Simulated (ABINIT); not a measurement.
A series of runs on CdS (Hawleyite).

```
Cd S
1.0
     0.00000    2.91650    2.91650
     2.91650    0.00000    2.91650
     2.91650    2.91650    0.00000
Cd S
1 1
Cartesian
  0.0000 0.0000 0.0000
  1.4582 1.4583 1.4582
```

The cell and positions come from the Crystallography Open Database and are kept as given unless a step says otherwise.

One G0W0 run on PBE (4×4×4 mesh, 285 bands, screening to 244.9 eV, Godby-Needs plasmon pole) corrected all points of the mesh. The rows give the lowest empty level at some of them and its correction, each set counted from its own valence top. Program: ABINIT 10.8.3.

```tsv
k point	PBE level (eV)	correction (eV)
Γ	1.145	1.006
(0.250, 0.000, 0.000)	2.78	1.071
(0.500, 0.000, 0.000)	3.014	1.167
(0.500, 0.500, 0.000)	3.558	0.884
(-0.250, 0.250, 0.000)	4.288	1.246
(-0.250, 0.500, 0.250)	5.424	1.397
```

Fit the values against the PBE level by a straight line and predict the withheld point, (0.500, 0.250, 0.000) (PBE level = 4.216). How good is the prediction?

Least squares: the means are x = 3.368 and y = 1.128 eV; Σ(x − x̄)(y − ȳ) = 0.9048 and Σ(x − x̄)² = 10.53, so the slope is 0.08596.

correction: 0.839 +0.0860 x eV, with an r.m.s. residual of 0.121 eV. It predicts 1.201 eV; the run gave 1.128 eV, a miss of −0.073 eV, 14 % of the range of the series. The form holds roughly.

A rigid shift has slope zero. Here the lowest empty band is stretched by 8.6 %, and over these points the correction spans 0.51 eV. The scatter about the line shows that the correction follows the character of each state, not its energy alone.

Limits: not at the basis limit; no spin-orbit coupling; coarse k mesh.

Measured cost of this study's runs, whether or not they are used above (ABINIT, PBE, CdS, 2 atoms, cutoff 47 Ha), all on 8 MPI ranks of Arm Neoverse V2, shared host:

| run | k-mesh | bands | screening cutoff | frequencies | wall time |
| --- | --- | --- | --- | --- | --- |
| SCF | 6×6×6 | – | – | – | 11 s |
| states at fixed density | 4×4×4 | 293 | – | – | 1.9 min |
| screening | 4×4×4 | 285 | 9 Ha | plasmon pole | 1.8 min |
| G0W0 self-energy | 4×4×4 | 285 | 9 Ha | plasmon pole | 12 min |

Each time is that of one step. Some steps read the files of earlier runs, which need not all be listed here.

[Paths, hosts, dates, memory and timing lines, banners, echoed tables and standing remarks are left out of the program output.]

[Logs are printed without paths, hosts, clocks, repeated set-up lines and the standing remarks that a program may print on its own settings, such as how far it seeks lower states.]

[Runs of the session that timed out or met a known fault of the program may be left out.]

[Hosts, paths, dates, database ids (printed as entryN), source tags and the programs' standing remarks are cut or masked in the printed files.]

[G0W0 gaps are taken among the corrected bands and points alone; a level outside them can change the order at an edge.]

[Where the unnamed code stands beside ABINIT at settings called matched, ABINIT's density can come from a denser mesh and the files from another edition; pairs whose starting gaps differed by over 0.03 eV were left out, so agreement reads better than it is.]
